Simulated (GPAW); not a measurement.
# C K ELNES/XANES of C on a Si site in MgAl2Si2 from DFT, part 2 of 3

What would an atomic-resolution core-loss or X-ray measurement see at and around this defect? System: C on a Si site in MgAl2Si2.

GPAW 26.7.0; X-ray absorption from dipole matrix elements to empty bands, plane-wave PAW PBE.

So far. Step 3 (Ground state of the crystal): The mesh shows no gap, so the system is treated as a metal and the core electron is put at the Fermi level (neutral cell).

### Step 5. Spectrum with XCH, C atom 1

The holes are 7.1 Å apart. In GPAW the data set carries the hole's charge, so charge=0 means a charged cell and charge=-1 a neutral one. The excited electron is kept in the cell, where it fills the lowest empty states and screens the hole. After the field has converged, empty bands are computed with the density fixed and the dipole matrix elements are summed.

The absorber has 3 Al at 2.06 Å and 1 Al at 2.11 Å (4-fold; the defect atom itself).

xas.py

```python
import numpy as np
from ase import Atoms
from ase.parallel import parprint, paropen
from gpaw import GPAW, PW, FermiDirac, Mixer, MixerDif, setup_paths
from gpaw.test import gen
setup_paths.insert(0, '.')
gen('C', name='fch1s', xcname='PBE', corehole=(1, 0, 1), write_xml=True)
from gpaw.mpi import world
world.barrier()

atoms = Atoms('CSi5Al6Mg3',
    cell=[[-6.12506485, 3.53630784, 0],
     [-6.12506485, -3.53630784, 0],
     [4.08337656, 0, 6.679463]],
    scaled_positions=[[0.2246337, 0.8912968, 0.6738975],
     [0.5882408, 0.2549092, 0.7647259],
     [0.915509, 0.5821769, 0.7465297],
     [0.4152327, 0.7532817, 0.2454218],
     [0.7435741, 0.0818992, 0.2454207],
     [0.0866149, 0.4102407, 0.2454212],
     [0.1192792, 0.7859464, 0.3578385],
     [0.4614022, 0.1280685, 0.3842057],
     [0.7883309, 0.4549973, 0.3649918],
     [0.5055749, 0.885484, 0.6483289],
     [0.9239363, 0.1722412, 0.6483287],
     [0.2188171, 0.5906026, 0.6483286],
     [0.0076973, 0.9995402, 0.008916],
     [0.3328741, 0.3350125, 0.0089168],
     [0.6683456, 0.6743636, 0.0089162]],
    pbc=True)
atoms.calc = calc = GPAW(legacy_gpaw=True, mode=PW(400, force_complex_dtype=True), xc='PBE', setups={0: 'fch1s'},
    kpts={'size': (3, 3, 3), 'gamma': True}, occupations=FermiDirac(0.1),
    charge=-1, mixer=Mixer(0.1, 5, 50), maxiter=150,
    convergence={'density': 0.0001, 'eigenstates': 1e-6}, txt='scf.txt')
energy = atoms.get_potential_energy() + calc.get_reference_energy()
ef = calc.get_fermi_level()
out = dict(energy=energy, fermi=ef, forces=atoms.get_forces().tolist())
parprint(f'all-electron energy {energy:.4f} eV, Fermi level {ef:.4f} eV')
ev = np.array([[calc.get_eigenvalues(k, s) for k in range(len(calc.get_ibz_k_points()))] for s in range(calc.get_number_of_spins())])
out['homo'], out['lumo'], out['counts'] = ev[ev < ef].max(), ev[ev > ef].min(), sorted(set((ev < ef).sum((0, 2)).tolist()))
out['filled'] = (ev[:, 0] < ef).sum(1).tolist()

from ase.units import Ha
from gpaw.xas import dipole_matrix_elements
nb = int(calc.get_number_of_electrons() / 2) + 136
top, nb = nb, nb + 8 + nb // 12
nscf = calc.fixed_density(kpts={'size': (3, 3, 3), 'gamma': True}, nbands=nb,
    convergence={'bands': top, 'eigenstates': 5e-3}, maxiter=60, txt='nscf.txt')
cell = atoms.cell.array
ops = [cell.T @ U.T @ np.linalg.inv(cell.T) for U in nscf.wfs.kd.symmetry.op_scc]
E = np.arange(-6, 28, 0.1)
fwhm = np.interp(E, [4, 25], [0.9, 3.5])
Y, X, zero, highest = 0, 0, 1e9, 1e9
for spin in range(nscf.get_number_of_spins()):
    wfs = nscf.wfs
    mine = wfs.bd.get_slice()  # this rank's bands
    A = dipole_matrix_elements(wfs.setups[0])
    eps = np.zeros((wfs.kd.nibzkpts, nb))
    d = np.zeros((3, A.shape[1], wfs.kd.nibzkpts, nb), complex)
    for kpt in wfs.kpt_u:
        if kpt.s == spin and 0 in kpt.P_ani:
            eps[kpt.k, mine] = kpt.eps_n * Ha
            d[:, :, kpt.k, mine] = (kpt.weight * wfs.nspins / 2) ** 0.5 * np.inner(A, kpt.P_ani[0])
    world.sum(eps)
    world.sum(d)
    T = np.einsum('amkn,bmkn->abkn', d, d.conj()).real
    T = sum(np.einsum('ai,ijkn,bj->abkn', R, T, R) for R in ops) / len(ops)
    empty = eps > ef
    zero, highest = min(zero, eps[empty].min()), min(highest, eps[:, top - 1].min())
    lines = [(eps, T, empty)] if spin == 0 else lines + [(eps, T, empty)]
for eps, T, empty in lines:
    f = np.einsum('aakn->akn', T).reshape(3, -1)
    x = eps.ravel() - zero
    w = np.interp(x, E, fwhm) / 2.35482
    g = np.exp(-0.5 * ((E[:, None] - x) / w) ** 2) / (w * (2 * np.pi) ** 0.5)
    Y = Y + (f * empty.ravel()) @ g.T
    X = X + (f * ~empty.ravel()) @ g.T
out.update(E=E.round(2).tolist(), xas=Y.tolist(), xes=X.tolist(), zero=zero, valid=highest - zero, nk=len(eps), nb=nb)
for i in range(0, len(E), 10):
    parprint(f'{E[i]:7.2f}', *(f'{v:10.3e}' for v in Y[:, i]))
import json
with paropen('out.json', 'w') as f:
    json.dump(out, f)
```

On the command line:

```console
> OMP_NUM_THREADS=1 mpirun -n 4 gpaw python xas.py
```

Numbers of over 12 decimals in the logs are rounded to 6 here.

What it wrote:

```text
Input parameters:
  charge: -1
  convergence: {density: 0.0001,
                eigenstates: 1e-06}
  kpts: {gamma: True,
         size: (3, 3, 3)}
  maxiter: 150
  mixer: {backend: pulay,
          beta: 0.1,
          method: separate,
          nmaxold: 5,
          weight: 50}
  mode: {ecut: 400.0,
         force_complex_dtype: True,
         name: pw}
  occupations: {fixmagmom: False,
                name: fermi-dirac,
                width: 0.1}
  setups: {0: fch1s}
  xc: PBE

Initialize ...

[... PAW data sets ...]

Reference energy: -96124.451740  # eV

Spin-paired calculation

[... convergence settings ...]
Symmetries present (total): 1
  [... symmetry matrices ...]

27 k-points: 3 x 3 x 3 Monkhorst-Pack grid
14 k-points in the irreducible part of the Brillouin zone
       k-points in crystal coordinates                weights
   0:     0.00000000    0.00000000    0.00000000          1/27
   1:     0.00000000    0.00000000    0.33333333          2/27
   2:     0.00000000    0.33333333   -0.33333333          2/27
   3:     0.00000000    0.33333333    0.00000000          2/27
   4:     0.00000000    0.33333333    0.33333333          2/27
   5:     0.33333333   -0.33333333   -0.33333333          2/27
   6:     0.33333333   -0.33333333    0.00000000          2/27
   7:     0.33333333   -0.33333333    0.33333333          2/27
   8:     0.33333333    0.00000000   -0.33333333          2/27
   9:     0.33333333    0.00000000    0.00000000          2/27
          ...
  13:     0.33333333    0.33333333    0.33333333          2/27

Wave functions: Plane wave expansion
  Cutoff energy: 400.000 eV
  Number of coefficients (min, max): 5241, 5266
  Pulay-stress correction: 0.000000 eV/Ang^3 (de/decut=0.000000)
  Using FFTW library
  Wavefunction extrapolation:
    Improved wavefunction reuse through dual PAW basis

Occupation numbers: Fermi-Dirac:
  width: 0.1000  # eV

Eigensolver
   Davidson(niter=2)

Densities:
  Coarse grid: 35*35*40 grid
  Fine grid: 70*70*80 grid
  Total Charge: 0.000000

Density mixing:
  Method: separate
  Backend: pulay
  Linear mixing parameter: 0.1
  old densities: 5
  Width of damping distribution: 1.1
  Damping of long wavelength oscillations: 50

[... Hamiltonian set-up ...]
Number of atoms: 15
Number of atomic orbitals: 72
Number of bands in calculation: 48
Number of valence electrons: 73
Bands to converge: occupied

... initialized

Initializing position-dependent things.

Density initialized from atomic densities
Creating initial wave functions:
  48 bands from LCAO basis set

                         Si
               Si    Al

              Al  C    Al
               Al    Si  Al

             Si   Al    Si
         Mg        Mg

            Mg

Atomic positions and initial magnetic moments

Positions:
   0 C     -4.083369   -2.357526    4.501273    ( 0.0000,  0.0000,  0.0000)
   1 Si    -2.041685    1.178763    5.107958    ( 0.0000,  0.0000,  0.0000)
   2 Si    -6.125061    1.178765    4.986418    ( 0.0000,  0.0000,  0.0000)
   3 Si    -6.155077   -1.195445    1.639286    ( 0.0000,  0.0000,  0.0000)
   4 Si    -4.053932    2.339886    1.639278    ( 0.0000,  0.0000,  0.0000)
   5 Si    -2.041126   -1.144440    1.639282    ( 0.0000,  0.0000,  0.0000)
   6 Al    -4.083376   -2.357540    2.390169    ( 0.0000,  0.0000,  0.0000)
[...]
12 Mg    -6.132988   -3.507462    0.059554    ( 0.0000,  0.0000,  0.0000)
  13 Mg    -4.054438   -0.007562    0.059559    ( 0.0000,  0.0000,  0.0000)
  14 Mg    -8.187773   -0.021282    0.059555    ( 0.0000,  0.0000,  0.0000)

Unit cell:
           periodic     x           y           z      points  spacing
  1. axis:    yes   -6.125065    3.536308    0.000000    35     0.1674
  2. axis:    yes   -6.125065   -3.536308    0.000000    35     0.1674
  3. axis:    yes    4.083377    0.000000    6.679463    40     0.1670

  Lengths:   7.072616   7.072616   7.828741
  Angles:  116.853343 116.853343  60.000000

Effective grid spacing dv^(1/3) = 0.1808

iter:   1   -94.892225
iter:   2   -84.802397   -0.81  -0.89
iter:   3   -78.357566   -0.62  -0.95
iter:   4   -78.325399   -1.59  -1.09
iter:   5   -78.022540   -1.43  -1.19
iter:   6   -77.923767   -1.93  -1.66
iter:   7   -77.921559   -2.93  -1.83
iter:   8   -77.918240c  -3.17  -2.08
iter:   9   -77.907430c  -3.73  -2.39
iter:  10   -77.907153c  -5.00  -2.73
iter:  11   -77.906807c  -5.26  -2.84
iter:  12   -77.906611c  -5.48  -2.94
iter:  13   -77.906501c  -5.59  -3.06
iter:  14   -77.906514c  -6.50c -3.21
iter:  15   -77.906544c  -6.74c -3.29
iter:  16   -77.906548c  -6.66c -3.46
iter:  17   -77.906528c  -6.78c -3.74
iter:  18   -77.906525c  -7.69c -4.04c

Converged after 18 iterations.

Dipole moment: (1.334491, 3.137063, -3.880333) |e|*Ang

Energy contributions relative to reference atoms: (reference = -96124.451740)

Kinetic:        +47.108185
Potential:      -38.222431
External:        +0.000000
XC:             -86.629643
Entropy (-ST):   -0.105516
Local:           -0.109878
SIC:             +0.000000
--------------------------
Free energy:    -77.959282
Extrapolated:   -77.906525

Showing only first 2 kpts
 Kpt  Band  Eigenvalues  Occupancy
  0    34      4.99504    1.98493
  0    35      4.99505    1.98493
  0    36      5.47492    1.04100
  0    37      6.60834    0.00003

  1    34      4.87862    1.99527
  1    35      4.92040    1.99283
  1    36      5.35290    1.57240
[...]
Fermi level: 5.48312

No gap
No difference between direct/indirect transitions

Forces in eV/Ang:
  0 C     0.00011    0.00058   -0.88831
  1 Si   -0.00004    0.00002    0.06458
  2 Si    0.00002    0.00003   -0.00244
  3 Si    0.13618   -0.08510    0.20828
  4 Si    0.00562    0.16049    0.20831
  5 Si   -0.14178   -0.07538    0.20829
  6 Al    0.00002    0.00005    0.00828
[...]
12 Mg    0.21733   -0.09784    0.15937
 13 Mg   -0.19338   -0.13930    0.15936
 14 Mg   -0.02394    0.23712    0.15932
Scalar-relativistic atomic PBE calculation for C (Carbon, Z=6)
Core hole in 1s state (1s occupation: 1.0)
300 radial gridpoints.
|------------------------------------------------|
|------------------------------------------------|
[... the atom generator's iteration count ...]

Energy contributions:
-------------------------
Kinetic:      +26.485384
XC:            -3.485579
Potential:    -49.578981
-------------------------
Total:        -26.579177

state      eigenvalue         ekin         rmax
-----------------------------------------------
1s^1.0 :   -12.360196    17.354082        0.168
2s^2.0 :    -1.099219     2.380344        1.061
2p^2.0 :    -0.784094     2.185307        0.924
-----------------------------------------------
(units: Bohr and Hartree)

Generating PAW setup
Kinetic energy of the core from tauc = 17.362309
Cutoffs:
rc(s)=1.200
rc(p)=1.200
rc(d)=1.200
rc(vbar)=1.080
rc(comp)=1.200
rc(nct)=1.200

Kinetic energy of the core states: 17.354082
Charge: 1.0
Core electrons: 1.0
Valence electrons: 4.0
Pseudo-core charge: 0.009353
Shape function alpha=6.944
Pseudo-electron charge 3.959458
state    eigenvalue         norm
--------------------------------
2s(2) :    -1.099219     1.082315
*s    :    -0.099219
2p(2) :    -0.784094     0.892738
*p    :     0.215906
*d    :     0.000000
--------------------------------

Diagonalizing with gridspacing h=0.050

state   all-electron     PAW
-------------------------------
2s:      -1.099219    -1.100079
2p:      -0.784094    -0.785584
*d:                   -0.070724
*f:                   -0.014625
-------------------------------
all-electron energy -96202.3583 eV, Fermi level 5.4831 eV
[...]
25.00  1.371e-04  1.372e-04  1.716e-04
  26.00  1.216e-04  1.219e-04  1.647e-04
  27.00  1.070e-04  1.076e-04  1.479e-04
```

Wall time 72 s (4 MPI ranks of Intel Xeon 6975P-C (Granite Rapids), shared host); peak memory 0.44 GiB.

The C K spectrum, C atom 1, excited-electron core hole (neutral cell) (energy from the lowest empty level; intensity scaled to a mean of 1 over the first 20 eV):

| E (eV) | isotropic | ε ∥ x | ε ∥ z |
| --- | --- | --- | --- |
| -2.0 | 0.00 | 0.00 | 0.00 |
| -1.0 | 0.00 | 0.00 | 0.00 |
| 0.0 | 0.44 | 0.47 | 0.40 |
| 1.0 | 1.26 | 1.27 | 1.24 |
| 2.0 | 1.33 | 1.29 | 1.41 |
| 3.0 | 1.74 | 1.79 | 1.64 |
| 4.0 | 1.34 | 1.30 | 1.42 |
| 5.0 | 0.96 | 0.76 | 1.37 |
| 6.0 | 1.19 | 1.28 | 0.99 |
| 7.0 | 1.06 | 1.06 | 1.07 |
| 8.0 | 1.02 | 0.94 | 1.18 |
| 9.0 | 0.85 | 0.84 | 0.86 |
| 10.0 | 0.88 | 0.92 | 0.81 |
| 11.0 | 0.87 | 0.96 | 0.71 |
| 12.0 | 0.74 | 0.75 | 0.72 |
| 13.0 | 0.74 | 0.76 | 0.72 |
| 14.0 | 0.94 | 1.00 | 0.82 |
| 15.0 | 0.92 | 0.96 | 0.83 |
| 16.0 | 0.80 | 0.81 | 0.77 |
| 17.0 | 0.81 | 0.86 | 0.70 |
| 18.0 | 0.85 | 0.95 | 0.67 |
| 19.0 | 0.89 | 0.97 | 0.73 |
| 20.0 | 0.88 | 0.94 | 0.77 |
| 21.0 | 0.81 | 0.84 | 0.73 |
| 22.0 | 0.72 | 0.75 | 0.68 |
| 23.0 | 0.67 | 0.68 | 0.66 |

Main maxima below 23 eV (height): 1.5 eV (1.37), 2.8 eV (1.80), 6.2 eV (1.22), 10.5 eV (0.91), 14.4 eV (0.97) and 19.4 eV (0.89). A K edge sees empty p states on the absorber.

The total-energy difference is 288.89 eV. One term is added: -6.71 eV, since the hole is spin-paired here and a spin-polarised one costs that much less in the free atom (computed apart). The photon energy is then 282.18 eV. The functional leaves an error of a few eV in such absolute values.

### Step 6. Cell without a hole, the energy reference

The absorbing element, whose data set is made anew, changes for the next run, so it gets a reference energy of its own.

scf.py

```python
import numpy as np
from ase import Atoms
from ase.parallel import parprint, paropen
from gpaw import GPAW, PW, FermiDirac, Mixer, MixerDif, setup_paths
from gpaw.test import gen
setup_paths.insert(0, '.')
gen('Al', name='nch1s', xcname='PBE', corehole=(1, 0, 0), write_xml=True)
from gpaw.mpi import world
world.barrier()

atoms = Atoms('CSi5Al6Mg3',
    cell=[[-6.12506485, 3.53630784, 0],
     [-6.12506485, -3.53630784, 0],
     [4.08337656, 0, 6.679463]],
    scaled_positions=[[0.2246337, 0.8912968, 0.6738975],
     [0.5882408, 0.2549092, 0.7647259],
     [0.915509, 0.5821769, 0.7465297],
     [0.4152327, 0.7532817, 0.2454218],
     [0.7435741, 0.0818992, 0.2454207],
     [0.0866149, 0.4102407, 0.2454212],
     [0.1192792, 0.7859464, 0.3578385],
     [0.4614022, 0.1280685, 0.3842057],
     [0.7883309, 0.4549973, 0.3649918],
     [0.5055749, 0.885484, 0.6483289],
     [0.9239363, 0.1722412, 0.6483287],
     [0.2188171, 0.5906026, 0.6483286],
     [0.0076973, 0.9995402, 0.008916],
     [0.3328741, 0.3350125, 0.0089168],
     [0.6683456, 0.6743636, 0.0089162]],
    pbc=True)
atoms.calc = calc = GPAW(legacy_gpaw=True, mode=PW(400, force_complex_dtype=True), xc='PBE', setups={11: 'nch1s'},
    kpts={'size': (3, 3, 3), 'gamma': True}, occupations=FermiDirac(0.1),
    charge=0, mixer=Mixer(0.1, 5, 50), maxiter=150,
    convergence={'density': 0.0001, 'eigenstates': 1e-6}, txt='scf.txt')
energy = atoms.get_potential_energy() + calc.get_reference_energy()
ef = calc.get_fermi_level()
out = dict(energy=energy, fermi=ef, forces=atoms.get_forces().tolist())
parprint(f'all-electron energy {energy:.4f} eV, Fermi level {ef:.4f} eV')
ev = np.array([[calc.get_eigenvalues(k, s) for k in range(len(calc.get_ibz_k_points()))] for s in range(calc.get_number_of_spins())])
out['homo'], out['lumo'], out['counts'] = ev[ev < ef].max(), ev[ev > ef].min(), sorted(set((ev < ef).sum((0, 2)).tolist()))
out['filled'] = (ev[:, 0] < ef).sum(1).tolist()
import json
with paropen('out.json', 'w') as f:
    json.dump(out, f)
```

On the command line:

```console
> OMP_NUM_THREADS=1 mpirun -n 4 gpaw python scf.py
```

What it wrote:

```text
Input parameters:
  convergence: {density: 0.0001,
                eigenstates: 1e-06}
  kpts: {gamma: True,
         size: (3, 3, 3)}
  maxiter: 150
  mixer: {backend: pulay,
          beta: 0.1,
          method: separate,
          nmaxold: 5,
          weight: 50}
  mode: {ecut: 400.0,
         force_complex_dtype: True,
         name: pw}
  occupations: {fixmagmom: False,
                name: fermi-dirac,
[...]
--------------------------------
3s(2) :    -0.284901     1.047805
*s    :     0.715099
3p(1) :    -0.099662     0.998886
*p    :     0.900338
*d    :     0.000000
--------------------------------

Diagonalizing with gridspacing h=0.050

state   all-electron     PAW
-------------------------------
3s:      -0.284901    -0.284982
3p:      -0.099662    -0.099717
*d:                    0.026616
*f:                    0.063447
-------------------------------
all-electron energy -96491.2456 eV, Fermi level 5.1990 eV
[key lines of the parts left out:]
Converged after 16 iterations.
Dipole moment: (0.835493, 3.122018, -4.017061) |e|*Ang
Free energy:    -62.466087
Fermi level: 5.19896
```

The job ended after 25 s (4 MPI ranks; peak memory 0.3 GiB; 1.7 min of CPU time).

Reference energy: -96491.246 eV with the cores included.

[end of part 2 of 3]

[Banner, clock and machine lines of the logs are left out without a mark of their own.]

[Logs are printed without paths, hosts, clocks, repeated set-up lines and the standing remarks that a program may print on its own settings, such as how far it seeks lower states.]

[Hosts, paths, dates, database ids (printed as entryN), source tags and the programs' standing remarks are cut or masked in the printed files.]

[Lists of maxima count a maximum above −3 eV only where it reaches 4 % of the highest in the window and stands out from its surroundings by 2 % of it (1.5 % where it reaches 55 %); shoulders and weaker maxima are passed over, and of the rest the first, up to two pre-edge ones and the few strongest are named.]
